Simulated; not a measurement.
# H (Cmce, 4 atoms in the cell): from the cell to its phonons

Aim: the vibrations of H (Cmce, 4 atoms in the cell), their spectra, and whether the structure is stable.

Method: DFT PBEsol, scalar-relativistic, plane waves, PAW.

### 1. The starting structure

The structure is orthorhombic, space group Cmce (No. 64). The conventional cell has a = 5.247 Å, b = 5.134 Å, c = 4.142 Å, α = 90.00°, β = 90.00°, γ = 90.00°. Nearest to H lie 1 H at 0.74 Å.

As a file:

```cif
data_structure
_symmetry_space_group_name_H-M 'P 1'
_symmetry_Int_Tables_number 1
_cell_length_a 3.6704
_cell_length_b 3.6704
_cell_length_c 4.1418
_cell_angle_alpha 90.000
_cell_angle_beta 90.000
_cell_angle_gamma 88.751
_cell_volume 55.78
loop_
_atom_site_label
_atom_site_type_symbol
_atom_site_fract_x
_atom_site_fract_y
_atom_site_fract_z
_atom_site_occupancy
H1 H 0.95330 0.04670 0.06851 1
H2 H 0.45330 0.54670 0.43149 1
H3 H 0.54670 0.45330 0.56851 1
H4 H 0.04670 0.95330 0.93149 1
```

### 2. Relaxation

The cell and atoms are relaxed, since residual forces and stress would shift the frequencies.

input.yaml

```yaml
crystal:
  lattice:
    - [2.6234813799, -2.5669048168, 0.0]
    - [2.6234813799, 2.5669048168, 0.0]
    - [0.0, 0.0, 4.141818]
  atoms:
    - { symbol: H, position: [0.95329563, 0.04670437, 0.06850889] }
    - { symbol: H, position: [0.45329563, 0.54670437, 0.43149111] }
    - { symbol: H, position: [0.54670437, 0.45329563, 0.56850889] }
    - { symbol: H, position: [0.04670437, 0.95329563, 0.93149111] }
kpoints:
  mp_grid: { grid: [6, 6, 6] }
hamiltonian:
  xc: pbesol
scf:
  occupations: { method: gaussian, width: 0.02 }
output:
  forces: true
  stress: true
  eigenvalues: true
  write_density: true
  write_potential: true
  elf: true
  volumetric_format: npy
relax:
  adjacent_minimum: "off"
  f_tol: 0.005
  max_steps: 80
  cell: { stress_tol: 0.05 }
```

The run is started by

```
$ dft run input.yaml --threads 4 --pin off --max-ram 7168MiB --backend cpu --events-out ev --progress --plain --runs-dir out
```

Numbers of over 12 decimals in the logs are rounded to 6 here.

Log:

```text
Engine: dft, aarch64-unknown-linux-gnu
Pseudopotentials: kind: paw
Pseudopotential: H, paw, valence charge 1, recommended cutoff 420 eV (normal), H.paw
Functional definition: PBEsol
  exchange = pbesol_x
  correlation = pbesol_c
Crystal: 4 atoms, lattice volume = 55.784 Å³
Basis set: ecut = 420 eV, 1089 PW (Γ), exchange–correlation on 50×50×60 points (8 copies of the dense FFT grid, shifted against one another)
Bands: 6, of which v1, the nominal top of the filled ones, is band 2 counted from 1 (1 counted from 0)
Symmetry: 8 space group operations
Space group: Cmce (ITA 64), of the structure as read, at distance tolerance 3.8e-5 Å
k-points: 52 of 216
Non-local potential: H, projectors of the file, l = 0: 2, l = 1: 1
PAW form: soft (Blöchl's): semilocal exchange-correlation on the pseudo side does not see the compensation charge
PAW one-centre angular grid: H, 110 points (default); XC on 64 Gauss nodes
Initial density: superposition of atomic densities (neutral atoms: chi_scale 0, normalization atom), corrected by the library's trained network
Initial wavefunctions: pseudopotential atomic-orbital guess
Functional: x = pbesol(κ = 0.804, μ = 0.123457), c = pbesol(β = 0.046)
SCF iter   1: F=—  HF=-62.459245 eV  |F-HF|=—  |Δ(HF+E_count)|=         —  Δρ=3.56e-3  dr2=4.78e-3  ethr=1.77e-3  ⟨swp⟩=3.7  Hψ=2482  notcnv=0
preconditioner: auto → none  [insulator: Δε(μ)=9.065 eV  Ē_g=12.771 eV  σ=0.020 eV  W_gap=1.00  n_scr=6 (ndim 8)  ℏωp=9.9 eV  f_vac=0.020  D(μ)=0.00/eV (n_scr^D=0)  ε∞_Penn≈1.6]
SCF iter   2: F=—  HF=-62.458594 eV  |F-HF|=—  |Δ(HF+E_count)|=   6.51e-4  Δρ=1.24e-3  dr2=5.47e-4  ethr=1.20e-4  ⟨swp⟩=1.8  Hψ=799  notcnv=0
SCF iter   3: F=—  HF=-62.458737 eV  |F-HF|=—  |Δ(HF+E_count)|=   1.42e-4  Δρ=7.66e-5  dr2=1.16e-6  ethr=1.37e-5  ⟨swp⟩=3.0  Hψ=621  notcnv=0
SCF iter   4: F=—  HF=-62.458747 eV  |F-HF|=—  |Δ(HF+E_count)|=   1.01e-5  Δρ=9.46e-6  dr2=1.79e-8  ethr=2.91e-8  ⟨swp⟩=2.0  Hψ=416  notcnv=0
iter 5 did not close the SCF: its close was put off for the readings that it lacked (scf_convergence_deferred on its scf_iter line)
SCF iter   5: F=-62.458747 eV  HF=-62.458747 eV  |F-HF|=1.02e-9  |Δ(HF+E_count)|=   4.28e-8  Δρ=7.27e-7  dr2=1.08e-10  ethr=4.48e-10  ⟨swp⟩=2.4  Hψ=407  notcnv=0
SCF iter   6: F=-62.458747 eV  HF=-62.458747 eV  |F-HF|=5.68e-14  |Δ(HF+E_count)|=   1.04e-9  Δρ=5.13e-8  dr2=1.12e-12  ethr=2.70e-12  ⟨swp⟩=3.0  Hψ=1093  notcnv=0
SCF 1 converged in 6 iterations: F = -62.458747 eV  dr2 = 1.12e-12
  greatest PAW one-centre occupation: 0.371 electrons in one spin orbital (limit 2), on the H atom at site 3 (counted from 0), in its partial waves of l = 0
relax step   1: F+E_penalty+E_count = -62.45874681 eV  Δ(F+E_penalty+E_count) = +0.000e0 eV  max|allowed force component| = 4.377e-1 eV/Å  Δτ_max = 0.0000 Å  P = +0.819 GPa  Ω = 55.784 Å³  (6 SCF iters, accepted)
Crystal: 4 atoms, lattice volume = 55.805 Å³
Initial density: handed on by an earlier stage of this run
Initial wavefunctions: those handed on with the density
iter 1 solved again at ethr=4.22e-5 eV; its pass at ethr=3.10e-3 eV (dr2=1.69e-3 eV) is discarded
SCF iter   1: F=—  HF=-62.468537 eV  |F-HF|=—  |Δ(HF+E_count)|=         —  Δρ=2.41e-3  dr2=1.76e-3  ethr=4.22e-5  ⟨swp⟩=1.0  Hψ=3118  notcnv=0
preconditioner: auto → none  [insulator: Δε(μ)=8.943 eV  Ē_g=12.671 eV  σ=0.020 eV  W_gap=1.00  n_scr=6 (ndim 8)  ℏωp=9.9 eV  f_vac=0.016  D(μ)=0.00/eV (n_scr^D=0)  ε∞_Penn≈1.6]
SCF iter   2: F=—  HF=-62.468002 eV  |F-HF|=—  |Δ(HF+E_count)|=   5.35e-4  Δρ=9.64e-4  dr2=2.49e-4  ethr=4.22e-5  ⟨swp⟩=1.0  Hψ=312  notcnv=0
SCF iter   3: F=—  HF=-62.467950 eV  |F-HF|=—  |Δ(HF+E_count)|=   5.13e-5  Δρ=6.76e-5  dr2=1.97e-6  ethr=6.21e-6  ⟨swp⟩=2.1  Hψ=415  notcnv=0
SCF iter   4: F=—  HF=-62.467951 eV  |F-HF|=—  |Δ(HF+E_count)|=   6.43e-7  Δρ=3.72e-5  dr2=4.79e-7  ethr=1.00e-8  ⟨swp⟩=8.3  Hψ=1958  notcnv=0
SCF iter   5: F=-62.467951 eV  HF=-62.467951 eV  |F-HF|=1.33e-8  |Δ(HF+E_count)|=   1.72e-7  Δρ=8.89e-6  dr2=2.71e-8  ethr=1.00e-8  ⟨swp⟩=6.7  Hψ=1122  notcnv=0
SCF 2 converged in 5 iterations: F = -62.467951 eV  dr2 = 2.71e-8
  greatest PAW one-centre occupation: 0.365 electrons in one spin orbital (limit 2), on the H atom at site 3 (counted from 0), in its partial waves of l = 0
relax step   2: F+E_penalty+E_count = -62.46795094 eV  Δ(F+E_penalty+E_count) = -9.204e-3 eV  max|allowed force component| = 3.198e-2 eV/Å  Δτ_max = 0.0076 Å  P = +0.061 GPa  Ω = 55.805 Å³  energy of the carried Pulay correction = -1.956e-5 eV  (5 SCF iters, dr2 threshold 4.00e-7 eV, accepted)
Crystal: 4 atoms, lattice volume = 55.812 Å³
iter 1 solved again at ethr=3.17e-7 eV; its pass at ethr=3.10e-3 eV (dr2=1.27e-5 eV) is discarded
SCF iter   1: F=—  HF=-62.468026 eV  |F-HF|=—  |Δ(HF+E_count)|=         —  Δρ=2.10e-4  dr2=1.35e-5  ethr=3.17e-7  ⟨swp⟩=2.0  Hψ=3093  notcnv=0
preconditioner: auto → none  [insulator: Δε(μ)=8.972 eV  Ē_g=12.694 eV  σ=0.020 eV  W_gap=1.00  n_scr=6 (ndim 8)  ℏωp=9.9 eV  f_vac=0.015  D(μ)=0.00/eV (n_scr^D=0)  ε∞_Penn≈1.6]
SCF iter   2: F=—  HF=-62.468021 eV  |F-HF|=—  |Δ(HF+E_count)|=   5.35e-6  Δρ=8.27e-5  dr2=1.82e-6  ethr=3.17e-7  ⟨swp⟩=1.3  Hψ=334  notcnv=0
SCF iter   3: F=-62.468021 eV  HF=-62.468021 eV  |F-HF|=1.30e-8  |Δ(HF+E_count)|=   2.63e-7  Δρ=6.98e-6  dr2=9.60e-9  ethr=1.60e-9  ⟨swp⟩=5.0  Hψ=1294  notcnv=0
SCF 3 converged in 3 iterations: F = -62.468021 eV  dr2 = 9.60e-9
  greatest PAW one-centre occupation: 0.364 electrons in one spin orbital (limit 2), on the H atom at site 2 (counted from 0), in its partial waves of l = 0
relax step   3: F+E_penalty+E_count = -62.46802088 eV  Δ(F+E_penalty+E_count) = -6.994e-5 eV  max|allowed force component| = 1.017e-3 eV/Å  Δτ_max = 0.0006 Å  P = +0.002 GPa  Ω = 55.812 Å³  energy of the carried Pulay correction = -2.577e-5 eV  (3 SCF iters, dr2 threshold 6.39e-8 eV, accepted)
[... from here on, the SCF cycles and remarks between the steps are left out ...]
relax step   4: F+E_penalty+E_count = -62.46804844 eV  Δ(F+E_penalty+E_count) = -2.756e-5 eV  max|allowed force component| = 6.756e-3 eV/Å  Δτ_max = 0.0003 Å  P = -0.013 GPa  Ω = 55.813 Å³  energy of the carried Pulay correction = -2.695e-5 eV  (4 SCF iters, accepted)
relax step   5: F+E_penalty+E_count = -62.46816922 eV  Δ(F+E_penalty+E_count) = -1.208e-4 eV  max|allowed force component| = 2.570e-2 eV/Å  Δτ_max = 0.0020 Å  P = -0.050 GPa  Ω = 55.806 Å³  energy of the carried Pulay correction = -2.058e-5 eV  (4 SCF iters, dr2 threshold 7.62e-9 eV, accepted)
relax step   6: F+E_penalty+E_count = -62.46829177 eV  Δ(F+E_penalty+E_count) = -1.226e-4 eV  max|allowed force component| = 2.578e-2 eV/Å  Δτ_max = 0.0030 Å  P = -0.050 GPa  Ω = 55.781 Å³  energy of the carried Pulay correction = +2.708e-6 eV  (3 SCF iters, dr2 threshold 4.13e-8 eV, accepted)
relax step   7: F+E_penalty+E_count = -62.46839010 eV  Δ(F+E_penalty+E_count) = -9.833e-5 eV  max|allowed force component| = 8.901e-3 eV/Å  Δτ_max = 0.0039 Å  P = -0.018 GPa  Ω = 55.739 Å³  energy of the carried Pulay correction = +4.125e-5 eV  (4 SCF iters, dr2 threshold 4.15e-8 eV, accepted)
relax step   8: F+E_penalty+E_count = -62.46841038 eV  Δ(F+E_penalty+E_count) = -2.028e-5 eV  max|allowed force component| = 1.126e-3 eV/Å  Δτ_max = 0.0012 Å  P = -0.003 GPa  Ω = 55.725 Å³  energy of the carried Pulay correction = +5.333e-5 eV  (3 SCF iters, dr2 threshold 4.95e-9 eV, accepted)
relax step   9: F+E_penalty+E_count = -62.46843096 eV  Δ(F+E_penalty+E_count) = -2.058e-5 eV  max|allowed force component| = 3.721e-3 eV/Å  Δτ_max = 0.0018 Å  P = +0.006 GPa  Ω = 55.711 Å³  energy of the carried Pulay correction = +6.616e-5 eV  (4 SCF iters, accepted)
relax step  10: F+E_penalty+E_count = -62.46848410 eV  Δ(F+E_penalty+E_count) = -5.314e-5 eV  max|allowed force component| = 5.675e-3 eV/Å  Δτ_max = 0.0065 Å  P = +0.010 GPa  Ω = 55.669 Å³  energy of the carried Pulay correction = +1.048e-4 eV  (5 SCF iters, accepted)
relax step  11: F+E_penalty+E_count = -62.46853836 eV  Δ(F+E_penalty+E_count) = -5.426e-5 eV  max|allowed force component| = 6.394e-4 eV/Å  Δτ_max = 0.0072 Å  P = +0.000 GPa  Ω = 55.617 Å³  energy of the carried Pulay correction = +1.524e-4 eV  (5 SCF iters, accepted)
Initial wavefunctions: pseudopotential atomic-orbital guess (no wavefunctions were taken with the density)
iter 1 solved again at ethr=7.61e-8 eV; its pass at ethr=3.10e-3 eV (dr2=3.05e-6 eV) is discarded
SCF iter   1: F=—  HF=-62.467314 eV  |F-HF|=—  |Δ(HF+E_count)|=         —  Δρ=1.84e-4  dr2=7.44e-7  ethr=7.61e-8  ⟨swp⟩=2.0  Hψ=3361  notcnv=0
preconditioner: auto → none  [insulator: Δε(μ)=8.985 eV  Ē_g=12.711 eV  σ=0.020 eV  W_gap=1.00  n_scr=6 (ndim 8)  ℏωp=10.0 eV  f_vac=0.021  D(μ)=0.00/eV (n_scr^D=0)  ε∞_Penn≈1.6]
SCF iter   2: F=—  HF=-62.468270 eV  |F-HF|=—  |Δ(HF+E_count)|=   9.56e-4  Δρ=9.21e-5  dr2=1.84e-7  ethr=1.86e-8  ⟨swp⟩=2.0  Hψ=609  notcnv=0
SCF iter   3: F=—  HF=-62.468621 eV  |F-HF|=—  |Δ(HF+E_count)|=   3.50e-4  Δρ=8.98e-6  dr2=2.53e-9  ethr=4.60e-9  ⟨swp⟩=2.0  Hψ=428  notcnv=0
SCF iter   4: F=—  HF=-62.468624 eV  |F-HF|=—  |Δ(HF+E_count)|=   2.96e-6  Δρ=8.06e-7  dr2=2.38e-10  ethr=6.33e-11  ⟨swp⟩=2.0  Hψ=416  notcnv=0
SCF iter   5: F=-62.468624 eV  HF=-62.468624 eV  |F-HF|=8.60e-13  |Δ(HF+E_count)|=   1.41e-9  Δρ=1.06e-7  dr2=5.04e-12  ethr=1.00e-12  ⟨swp⟩=5.0  Hψ=884  notcnv=0
SCF 12 converged in 5 iterations: F = -62.468624 eV  dr2 = 5.04e-12
relax step  12: F+E_penalty+E_count = -62.46862381 eV  Δ(F+E_penalty+E_count) = -8.545e-5 eV  max|allowed force component| = 7.644e-4 eV/Å  Δτ_max = 0.0000 Å  P = -0.001 GPa  Ω = 55.617 Å³  stress off target by 3.11e-2 GPa  SCF on the basis re-selected at this cell (its energy is not comparable with the rows above)  (5 SCF iters)
basis re-selected at this cell: Δ(F+E_penalty+E_count) = -8.545e-5 eV, ΔP = -0.002 GPa vs the last step (what re-selecting the basis moved, of the pressure what is left beyond the Pulay correction that the steps carried, after the strain that the cell walked since its last selection, with what the two solves' SCF thresholds leave and, on support functions, any second-order correction that the steps lacked; it is no m [...]
SCF converged after 5 iterations
Free energy (F): -62.468624 eV
Harris-Foulkes:  -62.468624 eV  (|F-HF|=8.60e-13)
Internal energy: -62.468624 eV  (E = F + TS)
E sigma→0 (E₀):  -62.468624 eV
Fermi energy:    -3.650325 eV
--- Per-component energies (eV) ---
  E_band       = -35.350534
  E_kinetic    = 52.562333
  E_local      = -91.739051  (includes V_loc(G=0)·N_el)
  E_nonlocal   = 6.515535
  E_hartree    = 21.947369
  E_xc         = -33.919955
  E_vxc        = -43.941908  (∫ρ·V_xc dr)
  E_paw        = -2.089162  (= ΣΔE_a)
  E_vpaw       = -2.637367  (= ΣTr[D̂ρ^β])
  E_aug_tail   = -0.004830  (compensation charges beyond the density's cutoff)
  E_ewald      = -15.740861
  E_smearing   = -0.000000  (= −TS)
  E_closure    = -0.000000  (closes the sum)
  Σ components = -62.468624   (vs F -62.468624, Δ=0.00e0)
--- Forces (eV/Å), atoms counted from 1 ---
  atom   1  H      0.00000000     0.00020755     0.00076437
  atom   2  H      0.00000000     0.00020755    -0.00076437
  atom   3  H     -0.00000000    -0.00020755     0.00076437
  atom   4  H     -0.00000000    -0.00020755    -0.00076437
  max |Σ_I F_I| component: 2.71e-20 eV/Å
--- Stress (GPa, compression-positive) ---
        0.000697      -0.000000       0.000000
       -0.000000      -0.031132       0.000000
        0.000000       0.000000       0.026670
  P = ⅓ Tr σ = -0.0013 GPa (-0.013 kbar)
--- Band table (eV; the first three rows and the last of 52) ---
  k-point 0: bands = ["-10.0016", "-8.1416", "2.7567", "4.4673", "4.7291", "7.0873"]
  k-point 1: bands = ["-9.8852", "-8.2699", "2.4284", "3.7519", "5.3089", "7.4963"]
  k-point 2: bands = ["-9.5590", "-8.6216", "2.0996", "2.8797", "6.1033", "8.1553"]
  k-point 51: bands = ["-8.5357", "-8.5357", "2.6883", "2.6883", "4.0516", "4.0516"]
--- Relaxed structure (11 steps of the walk, 11 accepted, 1 SCFs on fresh bases) ---
  F+E_penalty+E_count = -62.46862381 eV   max|allowed force component| = 7.644e-4 eV/Å   (the final SCF, on the basis selected at the relaxed cell)
  cell:  # Å, volume = 55.6170 Å³
    - [2.641675, -2.483104, -4.440605593373615e-18]
    - [2.641675, 2.483104, -4.4406055933735855e-18]
    - [-7.01060061582618e-18, 0, 4.239386]
  atoms:
    - { symbol: H, position: [0.948345, 0.051655, 0.066041] }
    - { symbol: H, position: [0.448345, 0.551655, 0.433959] }
    - { symbol: H, position: [0.551655, 0.448345, 0.566041] }
    - { symbol: H, position: [0.051655, 0.948345, 0.933959] }
```

The job ended after 3.3 s (4 threads of Arm Neoverse V2, shared host; peak memory 0.29 GiB; 12 s of CPU time).

The steps of the relaxation:

```
step  energy less that of the first step (eV)  largest force component (eV/Å)  pressure (GPa)  volume (Å³)
   1                                   0.0000                          0.4377            0.82        55.78
   2                                  -0.0092                          0.0320            0.06        55.81
   3                                  -0.0093                          0.0010            0.00        55.81
   4                                  -0.0093                          0.0068           -0.01        55.81
   5                                  -0.0094                          0.0257           -0.05        55.81
   6                                  -0.0095                          0.0258           -0.05        55.78
   7                                  -0.0096                          0.0089           -0.02        55.74
   8                                  -0.0097                          0.0011            0.00        55.73
   9                                  -0.0097                          0.0037            0.01        55.71
  10                                  -0.0097                          0.0057            0.01        55.67
  11                                  -0.0098                          0.0006            0.00        55.62
 12*                                  -0.0099                          0.0008            0.00        55.62
```

Relaxation steps marked * repeat the geometry before them on a plane-wave basis chosen anew for their cell, so energy and pressure can jump there.

The run keeps the 8 symmetry operations that it works with, so distortions that break them were not tested.

```
conventional cell, symmetrised  before  after  change
                         a (Å)   5.247  5.283  +0.7 %
                         b (Å)   5.134  4.966  -3.3 %
                         c (Å)   4.142  4.239  +2.4 %
              volume (Å³/atom)   13.95  13.90  -0.3 %
```

The atoms that moved most (Å, as changes of fractional coordinates times the final cell):

```
atom     dx      dy      dz  length
  H4  0.000  -0.025   0.010   0.027
  H1  0.000   0.025  -0.010   0.027
  H3  0.000  -0.025  -0.010   0.027
  H2  0.000   0.025   0.010   0.027
```

Final coordinates:

```cif
data_structure
_symmetry_space_group_name_H-M 'P 1'
_symmetry_Int_Tables_number 1
_cell_length_a 3.6255
_cell_length_b 3.6255
_cell_length_c 4.2394
_cell_angle_alpha 90.000
_cell_angle_beta 90.000
_cell_angle_gamma 86.455
_cell_volume 55.62
loop_
_atom_site_label
_atom_site_type_symbol
_atom_site_fract_x
_atom_site_fract_y
_atom_site_fract_z
_atom_site_occupancy
H1 H 0.94835 0.05165 0.06604 1
H2 H 0.44835 0.55165 0.43396 1
H3 H 0.55165 0.44835 0.56604 1
H4 H 0.05165 0.94835 0.93396 1
```

This step gave:

```
pressure           : -0.001255 GPa
gap on the k-mesh  : 8.983 eV
volume per atom    : 13.90 Å³
direct gap on mesh : 9.617 eV
```

ELF in the bc plane of the conventional cell at fractional x = 0.000, with atoms of H within 0.2 Å of it. It is the smooth field of the valence electrons, not physical close to the nuclei.

Ten even steps from '0' (0.03 × 1e-1) to '9' (9.99 × 1e-1), each cell a mean:
```
99960000005999
99720133101799
97202799710279
41017999971014
00049999996000
00059999998100
10017999996000
76102899982016
99720268620279
99960001001799
99982000004999
```
Columns run along b (5.0 Å), rows up along c (4.2 Å), edges of the conventional cell, whose origin can differ from the input's. Atoms in or near the plane, at fractional coordinates: H at (0.05, 0.07), H at (0.55, 0.43), H at (0.45, 0.57), H at (0.95, 0.93).

Valence density in the bc plane of the conventional cell at fractional x = 0.000, with atoms of H within 0.2 Å of it. It is the smooth field of the valence electrons, not physical close to the nuclei.

Ten even steps from '_' (0.0 e/Å³) to '@' (1.7 e/Å³), each cell a mean:
```
**::____________________--@@
::..____________________..--
____________________________
__________..--::____________
__________--@@**::__________
__________::##@@**..________
__________..--**==..________
______________....__________
....________________________
++==..__________________..::
@@**..__________________::**
```
Columns run along b (5.0 Å), rows up along c (4.2 Å), edges of the conventional cell, whose origin can differ from the input's. Atoms in or near the plane, at fractional coordinates: H at (0.05, 0.07), H at (0.55, 0.43), H at (0.45, 0.57), H at (0.95, 0.93).

Electrostatic potential energy in the bc plane of the conventional cell at fractional x = 0.000, with atoms of H within 0.2 Å of it. With pseudopotentials it is smooth inside the atoms' cores, unlike the true potential.

Ten even steps from '0' (-41 eV) to '9' (1 eV), each cell a mean:
```
48999999999940
79999999999975
99999999999999
99999858999999
99999404899999
99999741389999
99999982289999
99999998899999
88999999999999
23899999999998
12899999999984
```
Columns run along b (5.0 Å; values clipped at the 3rd and 97th percentile), rows up along c (4.2 Å), edges of the conventional cell, whose origin can differ from the input's. Atoms in or near the plane, at fractional coordinates: H at (0.05, 0.07), H at (0.55, 0.43), H at (0.45, 0.57), H at (0.95, 0.93).

In this step the volume went from 13.95 to 13.90 Å³/atom.

(Continued in part 2 of 3.)

[Logs are printed without paths, hosts, clocks, repeated set-up lines and the standing remarks that a program may print on its own settings, such as how far it seeks lower states.]

[Hosts, paths, dates, database ids (printed as entryN), source tags and the programs' standing remarks are cut or masked in the printed files.]
